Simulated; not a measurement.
**Magnetic state of Cr2CuSe4 from several starts**

The structure is cubic, space group Fd-3m (No. 227). The conventional cell has a = 10.337 Å, b = 10.337 Å, c = 10.337 Å, α = 90.00°, β = 90.00°, γ = 90.00°. Nearest to Cr lie 6 Se at 2.51 Å. Cu has 4 Se at 2.37 Å nearest. Se has 1 Cu at 2.37 Å and 3 Cr at 2.51 Å nearest. Farther neighbours and most contacts between anions are not listed.

```
method                            : PBEsol with U = 3.5 eV on Cr d and U = 6 eV on Cu d; plane-wave spin-polarised DFT, collinear, default PAW files, self-consistent single point (and 2 further levels or steps)
program                           : unnamed code
settings of one run               : cutoff 420 eV, 4×4×4 k-mesh, Fermi-Dirac occupations, smearing width 0.1 eV, start orbitals atoms, PAW set soft 2
cost                              : 6 runs, 16 min in all on 4 threads of Arm Neoverse V1, shared host (the runs of this entry)
notes                             : The run is spin-polarised, with a total moment of 11.06 μB a cell. The program’s warnings: filled band counts differ across k points. Functional: PBEsol with U = 3.5 eV on Cr d and U = 6 eV on Cu d. The cell is a database entry; whether it is the phase that this substance takes at low temperature was not checked, so the results belong to this structure alone. This state has no gap, for one spin at least. Whether the real crystal is a metal was not checked: correlation or a distortion that this level or cell lacks can open a gap in such compounds, and a U can create order in a metal.
lowest state found                : ferromagnetic (initial ferro ++++++)
largest site moment in that state : 3.07 μB
net moment a cell in that state   : 11.1 μB
next state                        : ferrimagnetic, 68.8 meV a magnetic atom higher
```

Of the runs that finished, the ferromagnetic state from the start «ferro ++++++» lies lowest, with moments up to 3.07 μB, 69 meV a magnetic atom below the next, a ferrimagnetic state.

[Logs and program files are shortened in this print: banners, set-up blocks, solver, clock and traceback lines can be left out without a mark of their own.]

[Logs are printed without paths, hosts, clocks, repeated set-up lines and the standing remarks that a program may print on its own settings, such as how far it seeks lower states.]

[Hosts, paths, dates, database ids (printed as entryN), source tags and the programs' standing remarks are cut or masked in the printed files.]

[Where a cell is said to come from a database of computed structures, the database is the Materials Project.]
